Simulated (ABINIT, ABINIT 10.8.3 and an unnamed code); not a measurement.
## Do two plane-wave codes agree on WS2 (Tungstenite)?

Aim: repeat a many-body step on WS2 (Tungstenite) in a second program.

Method: PBE and many-body steps on it, plane waves, in ABINIT 10.8.3 and the unnamed code.

### Step 1. Set-up

Symmetry: P6_3/mmc, No. 194, hexagonal system. The conventional cell has a = 3.153 Å, b = 3.153 Å, c = 12.323 Å, α = 90.00°, β = 90.00°, γ = 120.00°. W has 6 S at 2.40 Å nearest. Nearest to S lie 3 W at 2.40 Å. Farther neighbours and most contacts between anions are not listed.

The cell and positions come from the Crystallography Open Database and are kept as given unless a step says otherwise. Spin-orbit coupling is left out unless a step names it.

### Step 2. Empty states on the mesh, 6×6×1 mesh, 715 bands

This step: ABINIT 10.8.3; DFT, PBE, plane waves, norm-conserving pseudopotentials.

The sums over transitions need many empty states on a uniform mesh; this step solves for them.

The input, run.abi:

```
acell 3*1.0 Angstrom
rprim 
  3.153199999992 0.000000000002 0.000000000000
  -1.576599999998 2.730751303206 0.000000000000
  0.000000000000 0.000000000000 12.323000000000
ntypat 2
znucl 74 16
natom 6
typat 1 1 2 2 2 2
xred 
  0.333333333333 0.666666666667 0.250000000000
  0.666666666667 0.333333333333 0.750000000000
  0.333333333333 0.666666666667 0.622500000000
  0.666666666667 0.333333333333 0.122500000000
  0.333333333333 0.666666666667 0.877500000000
  0.666666666667 0.333333333333 0.377500000000
pp_dirpath "pseudos"
pseudos "W.upf, S.upf"
ecut 31
ngkpt 6 6 1
nshiftk 1
shiftk 0 0 0
kptopt 1
chksymbreak 0
irdden 1
istwfk *1
nband 715
prtvol 0
optdriver 6
gwr_task "HDIAGO"
paral_kgb 0
occopt 1
indata_prefix "in"
outdata_prefix "out"
tmpdata_prefix "tmp"
```

On the command line:

```bash
> OMP_NUM_THREADS=1 mpirun -n 8 abinit run.abi > log
```

Log:

```text
.Version 10.8.3 of ABINIT. v10.8.2 released Aug 2026.

 Symmetries : space group P6_3/m m c (#194); Bravais hP (primitive hexag.)
[... echo of the input left out ...]
== DATASET  1 ==================================================================
-   mpi_nproc: 8, omp_nthreads: 1 (-1 if OMP is not activated)

--- !DatasetInfo
iteration_state: {dtset: 1, }
dimensions: {natom: 6, nkpt: 7, mband: 715, nsppol: 1, nspinor: 1, nspden: 1, mpw: 5929, }
cutoff_energies: {ecut:  31.0, pawecutdg:  -1.0, }
[...]
Indirect band gap semiconductor
 Fundamental gap:     0.981 (eV)
   VBM:     9.509 (eV) at k: [ 0.0000E+00,  0.0000E+00,  0.0000E+00]
   CBM:    10.490 (eV) at k: [ 1.6667E-01,  1.6667E-01,  0.0000E+00]
 Direct gap:         1.837 (eV) at k: [ 3.3333E-01,  3.3333E-01,  0.0000E+00]

== END DATASET(S) ==============================================================
================================================================================

 -outvars: echo values of variables after computation  --------
           etotal      0.0000000000E+00
            nband         715
             nkpt           7
          spgroup         194
 [... the other variables as echoed above ...]

 Calculation completed.
```

Elapsed: 2.3 min, on 8 MPI ranks of Arm Neoverse V2, shared host; peak memory 15 GiB; 18 min of CPU time.

This step gave:

```
gap                                                           : 0.9806 eV
k of the valence top                                          : 0, 0, 0
k of the conduction bottom                                    : 0.1667, 0.1667, 0
least direct gap                                              : 1.837 eV
k points computed                                             : 7
lowest point of the top converged band, above the valence top : 182.8238 eV
```

On this mesh the gap is 0.981 eV.

The density comes from a self-consistent run that is not shown.

### Step 3. Screening, 6×6×1 mesh, 303 bands, screening to 176.9 eV

The RPA dielectric matrix is built and inverted for each q.

This step: RPA screening on PBE, plane waves, norm-conserving pseudopotentials.

Edit run.abi of step 2 so:

```diff
@@ -24,10 +24,11 @@
 chksymbreak 0
-irdden 1
 istwfk *1
-nband 715
-prtvol 0
-optdriver 6
-gwr_task "HDIAGO"
-paral_kgb 0
 occopt 1
+irdwfk 1
+optdriver 3
+nband 303
+ecuteps 6.5
+inclvkb 2
+awtr 1
+symchi 1
 indata_prefix "in"
```

Log:

```text
.Version 10.8.3 of ABINIT. v10.8.2 released Aug 2026.

 Symmetries : space group P6_3/m m c (#194); Bravais hP (primitive hexag.)
[... echo of the input left out ...]
== DATASET  1 ==================================================================
-   mpi_nproc: 8, omp_nthreads: 1 (-1 if OMP is not activated)

--- !DatasetInfo
iteration_state: {dtset: 1, }
dimensions: {natom: 6, nkpt: 7, mband: 303, nsppol: 1, nspinor: 1, nspden: 1, mpw: 5929, }
cutoff_energies: {ecut:  31.0, pawecutdg:  -1.0, }
electrons: {nelect:   5.20000000E+01, charge:   0.00000000E+00, occopt:   1.00000000E+00, tsmear:   1.00000000E-02, }

 SCREENING: Calculation of the susceptibility and dielectric matrices

 Based on a program developped by R.W. Godby, V. Olevano, G. Onida, and L. Reining.
 Incorporated in ABINIT by V. Olevano, G.-M. Rignanese, and M. Torrent.
.Using double precision arithmetic ; gwpc =  8

[... cell and pseudopotentials left out ...]
--------------------------------------------------------------------------------

 ==== K-mesh for the wavefunctions ====
 Number of points in the irreducible wedge :     7
[... list of points left out ...]
 Together with 24 symmetry operations and time-reversal symmetry
 yields    36 points in the full Brillouin Zone.

 ==== Q-mesh for the screening function ====
 Number of points in the irreducible wedge :     7
[... list of points left out ...]
 Together with 24 symmetry operations and time-reversal symmetry
 yields    36 points in the full Brillouin Zone.

 setmesh: FFT mesh size selected  =    20x   20x   90
          total number of points  =        36000

 vcoul_init : cutoff-mode = AUXILIARY_FUNCTION
 q-points for optical limit:   1
     1)      0.000010    0.000020    0.000030

- screening: taking advantage of time-reversal symmetry
- Maximum band index for partially occupied states nbvw = 26
- Remaining bands to be divided among processors   nbcw = 277
- Number of bands treated by each node ~34

 Number of electrons calculated from density =   52.0000; Expected =   52.0000
 average of density, n =  0.072620
 r_s =    1.4869
 omega_plasma =   25.9946 [eV]

 calculating chi0 at frequencies [eV] :
  1    0.000000E+00    0.000000E+00
  2    0.000000E+00    2.599465E+01

--------------------------------------------------------------------------------
  q-point number  1        q = ( 0.000000, 0.000000, 0.000000) [r.l.u.]
--------------------------------------------------------------------------------
[... chi0 elements left out ...]
 For q-point:  0.000010 0.000020 0.000030
  dielectric constant =  13.5116
  dielectric constant without local fields =  15.0823

  Average fulfillment of the sum rule on Im[epsilon] for q-point    1 :     91.01  [%]
[... wings left out ...]
  q-point number  2        q = ( 0.166667, 0.000000, 0.000000) [r.l.u.]
--------------------------------------------------------------------------------
[... chi0 elements left out ...]
  Average fulfillment of the sum rule on Im[epsilon] for q-point    2 :     92.49  [%]

 [... 5 further q-points ...]
```

The job ended after 3 min (8 MPI ranks; peak memory 3.4 GiB; 24 min of CPU time).

This step gave:

```yaml
eps_infinity_with_local_fields_on_this_mesh_along_the_program_s_q_direction: 13.51
the_same_without_local_fields: 15.08
plasma_frequency: 25.99 eV
plane_waves_in_the_screening_matrix: 573
```

Local fields lower ε∞ by 10 %. On a Γ-centred mesh this coarse the value itself is usually too large, while a short band sum pulls it down.

### Step 4. ABINIT, norm-conserving, Godby-Needs plasmon pole

The self-energy is evaluated for the states that the input lists, and the levels follow from it, in one-shot runs by the linearised quasiparticle equation.

This step: G0W0 on PBE, plane waves, norm-conserving pseudopotentials.

Edit run.abi of step 3 so:

```diff
@@ -27,8 +27,19 @@
 irdwfk 1
-optdriver 3
+optdriver 4
 nband 303
+gwcalctyp 0
+ecutsigx 31
+symsigma 1
+nkptgw 3
+kptgw 
+  0.0000000000 0.0000000000 0.0000000000
+  0.1666666667 0.1666666667 0.0000000000
+  0.3333333333 0.3333333333 0.0000000000
+bdgw 
+  25 28
+  25 28
+  25 28
 ecuteps 6.5
-inclvkb 2
-awtr 1
-symchi 1
+irdscr 1
+ppmodel 1
 indata_prefix "in"
```

Log:

```text
.Version 10.8.3 of ABINIT. v10.8.2 released Aug 2026.

 Symmetries : space group P6_3/m m c (#194); Bravais hP (primitive hexag.)
[... echo of the input left out ...]
== DATASET  1 ==================================================================
-   mpi_nproc: 8, omp_nthreads: 1 (-1 if OMP is not activated)

--- !DatasetInfo
iteration_state: {dtset: 1, }
dimensions: {natom: 6, nkpt: 7, mband: 303, nsppol: 1, nspinor: 1, nspden: 1, mpw: 5929, }
cutoff_energies: {ecut:  31.0, pawecutdg:  -1.0, }
electrons: {nelect:   5.20000000E+01, charge:   0.00000000E+00, occopt:   1.00000000E+00, tsmear:   1.00000000E-02, }

 SIGMA: Calculation of the GW corrections

 Based on a program developped by R.W. Godby, V. Olevano, G. Onida, and L. Reining.
 Incorporated in ABINIT by V. Olevano, G.-M. Rignanese, and M. Torrent.
.Using double precision arithmetic ; gwpc =  8

[... cell and pseudopotentials left out ...]
--------------------------------------------------------------------------------

 ==== K-mesh for the wavefunctions ====
 Number of points in the irreducible wedge :     7
[... list of points left out ...]
 Together with 24 symmetry operations and time-reversal symmetry
 yields    36 points in the full Brillouin Zone.

 ==== Q-mesh for screening function ====
 Number of points in the irreducible wedge :     7
[... list of points left out ...]
 Together with 24 symmetry operations and time-reversal symmetry
 yields    36 points in the full Brillouin Zone.

 vcoul_init : cutoff-mode = AUXILIARY_FUNCTION
 q-points for optical limit:   1
     1)      0.000010    0.000020    0.000030
 setmesh: FFT mesh size selected  =    25x   25x  120
          total number of points  =        75000

 Number of electrons calculated from density =   52.0000; Expected =   52.0000
 average of density, n =  0.072620
 r_s =    1.4869
 omega_plasma =   25.9946 [eV]

 === KS Band Gaps ===
  >>>> For spin  1
   Minimum direct gap =   1.8369 [eV], located at k-point      :   0.3333  0.3333  0.0000
   Fundamental gap    =   0.9806 [eV], Top of valence bands at :   0.0000  0.0000  0.0000
                                       Bottom of conduction at :   0.1667  0.1667  0.0000
 SIGMA fundamental parameters:
 PLASMON POLE MODEL  1
 number of plane-waves for SigmaX                 5885
 number of plane-waves for SigmaC and W            573
 number of plane-waves for wavefunctions          5885
 number of bands                                   303
 number of independent spin polarizations            1
 number of spinorial components                      1
 number of k-points in IBZ                           7
 number of q-points in IBZ                           7
 number of symmetry operations                      24
 number of k-points in BZ                           36
 number of q-points in BZ                           36
 number of frequencies for dSigma/dE                 9
 frequency step for dSigma/dE [eV]                0.25
 number of omega for Sigma on real axis              0
 max omega for Sigma on real axis  [eV]           0.00
 zcut for avoiding poles [eV]                     0.10

 EPSILON^-1 parameters (SCR file):
 dimension of the eps^-1 matrix on file            573
 dimension of the eps^-1 matrix used               573
 number of plane-waves for wavefunctions          5885
 number of bands                                   303
 number of q-points in IBZ                           7
 number of frequencies                               2
 number of real frequencies                          1
 number of imag frequencies                          1

 matrix elements of self-energy operator (all in [eV])

 Perturbative Calculation

--- !SelfEnergy_ee
iteration_state: {dtset: 1, }
kpoint     : [   0.000,    0.000,    0.000, ]
spin       : 1
KS_gap     :    2.311
QP_gap     :    2.761
Delta_QP_KS:    0.450
data: !SigmaeeData |
     Band     E0 <VxcDFT>   SigX SigC(E0)      Z dSigC/dE  Sig(E)    E-E0       E
       25   8.288 -14.458 -15.573   0.949   0.787  -0.271 -14.589  -0.131   8.157
       26   9.509 -15.590 -16.105   0.435   0.784  -0.276 -15.652  -0.063   9.446
       27  11.820 -15.225 -10.553  -4.180   0.787  -0.271 -14.838   0.387  12.207
       28  11.820 -15.225 -10.553  -4.180   0.787  -0.271 -14.838   0.387  12.207

--- !SelfEnergy_ee
iteration_state: {dtset: 1, }
kpoint     : [   0.167,    0.167,    0.000, ]
spin       : 1
KS_gap     :    2.486
QP_gap     :    2.854
Delta_QP_KS:    0.368
data: !SigmaeeData |
     Band     E0 <VxcDFT>   SigX SigC(E0)      Z dSigC/dE  Sig(E)    E-E0       E
       25   7.976 -15.191 -16.569   1.225   0.783  -0.278 -15.311  -0.120   7.856
       26   8.004 -15.258 -16.559   1.189   0.783  -0.278 -15.346  -0.088   7.916
[...]
--- !SelfEnergy_ee
iteration_state: {dtset: 1, }
kpoint     : [   0.333,    0.333,    0.000, ]
spin       : 1
KS_gap     :    1.837
QP_gap     :    2.395
Delta_QP_KS:    0.558
data: !SigmaeeData |
     Band     E0 <VxcDFT>   SigX SigC(E0)      Z dSigC/dE  Sig(E)    E-E0       E
[...]
26   8.977 -15.421 -15.957   0.483   0.787  -0.271 -15.463  -0.042   8.935
       27  10.814 -16.363 -11.961  -3.747   0.787  -0.271 -15.847   0.516  11.330
       28  10.814 -16.363 -11.961  -3.747   0.787  -0.271 -15.847   0.516  11.330

== END DATASET(S) ==============================================================
================================================================================

 -outvars: echo values of variables after computation  --------
           etotal      0.0000000000E+00
            nband         303
             nkpt           7
          spgroup         194
 [... the other variables as echoed above ...]

 Calculation completed.
```

Wall time 77 s (8 MPI ranks); peak memory 3.3 GiB.

Numbers from this step:

```yaml
g0w0_gap_on_the_points_computed: 1.324 eV
starting_gap_on_the_mesh: 0.9806 eV
k_of_the_valence_top: 0, 0, 0
k_of_the_conduction_bottom: 0.1667, 0.1667, 0
z_at_the_valence_top: 0.784
z_at_the_conduction_bottom: 0.793
least_direct_g0w0_gap_on_the_computed_points: 2.395 eV
```

The gap on the mesh goes from 0.98 eV to 1.32 eV, a correction of +0.34 eV.

(Part 1 of 2 ends here.)

[Paths, hosts, dates, memory and timing lines, banners, echoed tables and standing remarks are left out of the program output.]

[Logs are printed without paths, hosts, clocks, repeated set-up lines and the standing remarks that a program may print on its own settings, such as how far it seeks lower states.]

[Runs of the session that timed out or met a known fault of the program may be left out.]

[Hosts, paths, dates, database ids (printed as entryN), source tags and the programs' standing remarks are cut or masked in the printed files.]

[G0W0 gaps are taken among the corrected bands and points alone; a level outside them can change the order at an edge.]

[Where the unnamed code stands beside ABINIT at settings called matched, ABINIT's density can come from a denser mesh and the files from another edition; pairs whose starting gaps differed by over 0.03 eV were left out, so agreement reads better than it is.]
